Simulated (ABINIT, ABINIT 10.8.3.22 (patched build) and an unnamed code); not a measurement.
**AlN (F-43m): one GW calculation in two programs**

Aim: repeat a many-body step on AlN (F-43m) in a second program.

Main program and level: ABINIT 10.8.3.22 (patched build) and the unnamed code; PBE and many-body steps on it, plane waves.

Most raw output is cut from this account.

**1. The structure**

Symmetry: F-43m, No. 216, cubic system. Conventional cell: a = 4.368 Å, b = 4.368 Å, c = 4.368 Å, α = 90.00°, β = 90.00°, γ = 90.00°. Nearest to Al lie 4 N at 1.89 Å. Nearest to N lie 4 Al at 1.89 Å. Farther neighbours and most contacts between anions are not listed.

The cell and positions are those that the Materials Project relaxed with its own functionals (PBE, PBE+U or r2SCAN), kept fixed. This is not the form that AlN usually takes at ambient conditions.

**2. Empty states on the mesh, 6×6×6 mesh, 72 bands**

This step: ABINIT 10.8.3.22 (patched build); DFT, PBE, plane waves, norm-conserving pseudopotentials.

The sums over transitions need many empty states on a uniform mesh; this step solves for them.

The input, run.abi:

```
acell 3*1.0 Angstrom
rprim 
  -0.000000000000 2.183993559600 2.183993559600
  2.183993559600 -0.000000000000 2.183993559600
  2.183993559600 2.183993559600 -0.000000000000
ntypat 2
znucl 13 7
natom 2
typat 1 2
xred 
  0.000000000000 0.000000000000 0.000000000000
  0.750000000000 0.750000000000 0.750000000000
pp_dirpath "pseudos"
pseudos "Al.upf, N.upf"
ecut 36
ngkpt 6 6 6
nshiftk 1
shiftk 0 0 0
kptopt 1
chksymbreak 0
iscf -2
irdden 1
istwfk *1
nband 72
nbdbuf 6
tolwfr 1e-09
nstep 60
prtvol 0
indata_prefix "in"
outdata_prefix "out"
tmpdata_prefix "tmp"
```

On the command line:

```sh
$ abinit run.abi > log
```

Numbers from this step:

| Item | Value |
| --- | --- |
| gap | 3.325 eV |
| k of the valence top | 0, 0, 0 |
| k of the conduction bottom | 0.5, 0.5, 0 |
| least direct gap | 4.192 eV |
| k points computed | 16 |
| lowest point of the top converged band, above the valence top | 106.1802 eV |

On this mesh the gap is 3.325 eV.

The density comes from a self-consistent run that is not shown.

**3. Screening, 6×6×6 mesh, 29 bands, screening to 141.5 eV**

The RPA dielectric matrix is built and inverted for each q.

This step: RPA screening on PBE, plane waves, norm-conserving pseudopotentials.

run.abi: that of step 2 with these lines changed.

```diff
@@ -20,10 +20,11 @@
 chksymbreak 0
-iscf -2
-irdden 1
 istwfk *1
-nband 72
-nbdbuf 6
-tolwfr 1e-09
-nstep 60
-prtvol 0
+occopt 1
+irdwfk 1
+optdriver 3
+nband 29
+ecuteps 5.2
+inclvkb 2
+awtr 1
+symchi 1
 indata_prefix "in"
```

On the command line:

```sh
$ abinit run.abi > log
```

This step gave:

```
ε∞ with local fields, on this mesh, along the program's q direction : 4.369
the same without local fields                                       : 4.793
plasma frequency                                                    : 23.01 eV
plane waves in the screening matrix                                 : 65
```

Local fields lower ε∞ by 9 %.

**4. ABINIT, norm-conserving, Godby-Needs plasmon pole**

The self-energy is evaluated for the states that the input lists, and the levels follow from it, in one-shot runs by the linearised quasiparticle equation.

This step: G0W0 on PBE, plane waves, norm-conserving pseudopotentials.

run.abi: that of step 3 with these lines changed.

```diff
@@ -23,8 +23,17 @@
 irdwfk 1
-optdriver 3
+optdriver 4
 nband 29
+gwcalctyp 0
+ecutsigx 36
+symsigma 1
+nkptgw 2
+kptgw 
+  0.0000000000 0.0000000000 0.0000000000
+  0.5000000000 0.5000000000 0.0000000000
+bdgw 
+  2 8
+  3 6
 ecuteps 5.2
-inclvkb 2
-awtr 1
-symchi 1
+irdscr 1
+ppmodel 1
 indata_prefix "in"
```

On the command line:

```sh
$ abinit run.abi > log
```

Numbers from this step:

```yaml
g0w0_gap_on_the_points_computed: 4.275 eV
starting_gap_on_the_mesh: 3.325 eV
k_of_the_valence_top: 0, 0, 0
k_of_the_conduction_bottom: 0.5, 0.5, 0
z_at_the_valence_top: 0.791
z_at_the_conduction_bottom: 0.837
least_direct_g0w0_gap_on_the_computed_points: 5.441 eV
```

The gap on the mesh goes from 3.32 eV to 4.27 eV, a correction of +0.95 eV.

**5. Screening, 6×6×6 mesh, 29 bands, screening to 141.5 eV**

This step: RPA screening on PBE, plane waves, norm-conserving pseudopotentials.

run.abi: that of step 4 with these lines changed.

```diff
@@ -23,17 +23,14 @@
 irdwfk 1
-optdriver 4
+optdriver 3
 nband 29
-gwcalctyp 0
-ecutsigx 36
-symsigma 1
-nkptgw 2
-kptgw 
-  0.0000000000 0.0000000000 0.0000000000
-  0.5000000000 0.5000000000 0.0000000000
-bdgw 
-  2 8
-  3 6
 ecuteps 5.2
-irdscr 1
-ppmodel 1
+inclvkb 2
+awtr 1
+symchi 1
+gwcalctyp 2
+nfreqre 16
+freqremax 40 eV
+nfreqim 8
+spmeth 1
+nomegasf 120
 indata_prefix "in"
```

On the command line:

```sh
$ abinit run.abi > log
```

Numbers from this step:

```yaml
eps_infinity_with_local_fields_on_this_mesh_along_the_program_s_q_direction: 4.375
the_same_without_local_fields: 4.801
plasma_frequency: 23.01 eV
plane_waves_in_the_screening_matrix: 65
```

**6. ABINIT, norm-conserving, contour deformation**

This step: G0W0 on PBE, plane waves, norm-conserving pseudopotentials.

run.abi: that of step 5 with these lines changed.

```diff
@@ -23,14 +23,16 @@
 irdwfk 1
-optdriver 3
+optdriver 4
 nband 29
+gwcalctyp 2
+ecutsigx 36
+symsigma 1
+nkptgw 2
+kptgw 
+  0.0000000000 0.0000000000 0.0000000000
+  0.5000000000 0.5000000000 0.0000000000
+bdgw 
+  2 8
+  3 6
 ecuteps 5.2
-inclvkb 2
-awtr 1
-symchi 1
-gwcalctyp 2
-nfreqre 16
-freqremax 40 eV
-nfreqim 8
-spmeth 1
-nomegasf 120
+irdscr 1
 indata_prefix "in"
```

On the command line:

```sh
$ abinit run.abi > log
```

This step gave:

- G0W0 gap on the points computed: 4.316 eV
- starting gap on the mesh: 3.325 eV
- k of the valence top: 0, 0, 0
- k of the conduction bottom: 0.5, 0.5, 0
- Z at the valence top: 0.78
- Z at the conduction bottom: 0.83
- least direct G0W0 gap on the computed points: 5.482 eV

Against G0W0 in ABINIT (6×6×6 mesh, 29 bands, screening to 141.5 eV, Godby-Needs plasmon pole), the gap moves by +0.041 eV.

**7. The unnamed code, norm-conserving, Godby-Needs plasmon pole**

This step: unnamed code; G0W0 on PBE, plane waves, norm-conserving pseudopotentials.

G0W0 replaces the xc potential by the self-energy, built once from these orbitals. Only a window of levels is corrected, while the sums run over the empty bands that the input names.

The input, input.yaml:

```yaml
crystal:
  lattice:
    - [0.0, 2.1839935596, 2.1839935596]
    - [2.1839935596, 0.0, 2.1839935596]
    - [2.1839935596, 2.1839935596, 0.0]
  atoms:
    - { symbol: Al, position: [0.0, 0.0, 0.0] }
    - { symbol: "N", position: [0.75, 0.75, 0.75] }
kpoints:
  mp_grid: { grid: [6, 6, 6] }
hamiltonian:
  xc: pbe
  pseudopotentials: { kind: nc, accuracy: standard }
scf:
  occupations: { method: fixed }
gw:
  n_empty_bands: 25
  ecut_chi: 141.5
  qp_bands: [v2, c2]
  qp_kpoints: [[0.0, 0.0, 0.0], [0.5, 0.5, 0.0]]
  screening: { model: godby_needs }
  pair_densities: pseudo
  plasmon_pole_fit_frequency: 23.0097
basis:
  ecutwfc: 979.61
```

On the command line:

```sh
$ dft run input.yaml --threads 1 --pin off --max-ram 1382MiB --backend cpu --events-out ev --progress --plain --runs-dir out
```

It took 8.1 s on 1 thread; peak memory 0.29 GiB.

Numbers from this step:

- G0W0 gap on the points computed: 4.300 eV
- starting gap on the mesh: 3.323 eV
- Z at the valence top: 0.7900
- Z at the conduction bottom: 0.8364
- k of the valence top: 0, 0, 0
- k of the conduction bottom: 0, -0.5, -0.5
- gap by the linearised equation: 4.302 eV

Against G0W0 in ABINIT (6×6×6 mesh, 29 bands, screening to 141.5 eV, Godby-Needs plasmon pole), the gap moves by +0.025 eV.

**8. The unnamed code, PAW, contour deformation**

This step: G0W0 on PBE, plane waves, PAW.

input.yaml, the sections that differ from step 7:

```yaml
hamiltonian:
  xc: pbe
gw:
  n_empty_bands: 25
  ecut_chi: 141.5
  qp_bands: [v2, c2]
  qp_kpoints: [[0.0, 0.0, 0.0], [0.5, 0.5, 0.0]]
  screening: { model: contour_deformation }
# crystal, kpoints, scf: as in step 7
# basis: removed
```

Elapsed: 4.3 s, on 1 thread; peak memory 0.25 GiB.

This step gave:

* G0W0 gap on the points computed: 4.444 eV
* starting gap on the mesh: 3.324 eV
* Z at the valence top: 0.7804
* Z at the conduction bottom: 0.8315
* k of the valence top: 0, 0, 0
* k of the conduction bottom: 0, -0.5, -0.5
* gap by the linearised equation: 4.449 eV

Against G0W0 in ABINIT (6×6×6 mesh, 29 bands, screening to 141.5 eV, contour deformation), the gap moves by +0.128 eV.

**9. The unnamed code, norm-conserving, contour deformation**

This step: G0W0 on PBE, plane waves, norm-conserving pseudopotentials.

input.yaml: that of step 8 with these lines changed.

```diff
@@ -12,2 +12,3 @@
   xc: pbe
+  pseudopotentials: { kind: nc, accuracy: standard }
 scf:
@@ -20 +21,4 @@
   screening: { model: contour_deformation }
+  pair_densities: pseudo
+basis:
+  ecutwfc: 979.61
```

It took 8.9 s on 1 thread; peak memory 0.25 GiB.

This step gave:

* G0W0 gap on the points computed: 4.329 eV
* starting gap on the mesh: 3.323 eV
* k of the valence top: 0, 0, 0
* k of the conduction bottom: 0, -0.5, -0.5
* gap by the linearised equation: 4.333 eV

Against G0W0 in ABINIT (6×6×6 mesh, 29 bands, screening to 141.5 eV, contour deformation), the gap moves by +0.013 eV.

**10. Side by side**

Times are wall times on the hardware named with each run, good to a factor of about two.

| run | mesh | bands | screening cutoff (eV) | DFT gap (eV) | gap on the mesh (eV) | direct (eV) | ε∞ used | time |
| --- | --- | --- | --- | --- | --- | --- | --- | --- |
| ABINIT, norm-conserving, Godby-Needs plasmon pole | 6×6×6 | 29 | 141.5 | 3.325 | 4.275 | 5.441 | 4.37 | - |
| ABINIT, norm-conserving, contour deformation | 6×6×6 | 29 | 141.5 | 3.325 | 4.316 | 5.482 | 4.38 | - |
| unnamed code, norm-conserving, Godby-Needs plasmon pole | 6×6×6 | 29 | 141.5 | 3.323 | 4.300 | - | 4.37 | 8.1 s |
| unnamed code, PAW, contour deformation | 6×6×6 | 29 | 141.5 | 3.324 | 4.444 | - | 4.40 | 4.3 s |
| unnamed code, norm-conserving, contour deformation | 6×6×6 | 29 | 141.5 | 3.323 | 4.329 | - | 4.37 | 8.9 s |

**11. Summary of results**

| Item | Value |
| --- | --- |
| ABINIT, norm-conserving, Godby-Needs plasmon pole | 4.275 eV |
| ABINIT, norm-conserving, contour deformation | 4.316 eV |
| unnamed code, norm-conserving, Godby-Needs plasmon pole | 4.300 eV |
| unnamed code, PAW, contour deformation | 4.444 eV |
| unnamed code, norm-conserving, contour deformation | 4.329 eV |
| known limits | not at the basis limit |

unnamed code, norm-conserving, Godby-Needs plasmon pole lies +0.025 eV from ABINIT, norm-conserving, Godby-Needs plasmon pole; the starts differ by −0.002 eV and the shifts by +0.026 eV. The unnamed code, PAW, contour deformation lies +0.128 eV from ABINIT, norm-conserving, contour deformation; the starts differ by −0.001 eV and the shifts by +0.129 eV. The unnamed code solves the quasiparticle equation for its root while ABINIT linearises it; linearised, the unnamed code gives 4.449 eV, +0.133 eV from ABINIT. The unnamed code, norm-conserving, contour deformation lies +0.013 eV from ABINIT, norm-conserving, contour deformation; the starts differ by −0.002 eV and the shifts by +0.015 eV. The unnamed code solves the quasiparticle equation for its root while ABINIT linearises it; linearised, the unnamed code gives 4.333 eV, +0.017 eV from ABINIT. Rows with PAW differ in potentials and in the treatment of core-valence exchange; only pairs with norm-conserving files and the same frequency model test the programs themselves. The unnamed code builds its density on the GW mesh itself and its time holds the whole chain; ABINIT read a density from a denser mesh. Bands and cutoff are finite, so the gap is not at the basis limit. The miss can reach some tenths of an eV and take either sign; the mesh is an error of its own. In the G0W0 runs levels were corrected at 2 k points alone, so a gap called «on the mesh» is the least over those, and an edge elsewhere would be missed.

[Paths, hosts, dates, memory and timing lines, banners, echoed tables and standing remarks are left out of the program output.]

[Logs are printed without paths, hosts, clocks, repeated set-up lines and the standing remarks that a program may print on its own settings, such as how far it seeks lower states.]

[Runs of the session that timed out or met a known fault of the program may be left out.]

[Hosts, paths, dates, database ids (printed as entryN), source tags and the programs' standing remarks are cut or masked in the printed files.]

[G0W0 gaps are taken among the corrected bands and points alone; a level outside them can change the order at an edge.]

[Where the unnamed code stands beside ABINIT at settings called matched, ABINIT's density can come from a denser mesh and the files from another edition; pairs whose starting gaps differed by over 0.03 eV were left out, so agreement reads better than it is.]
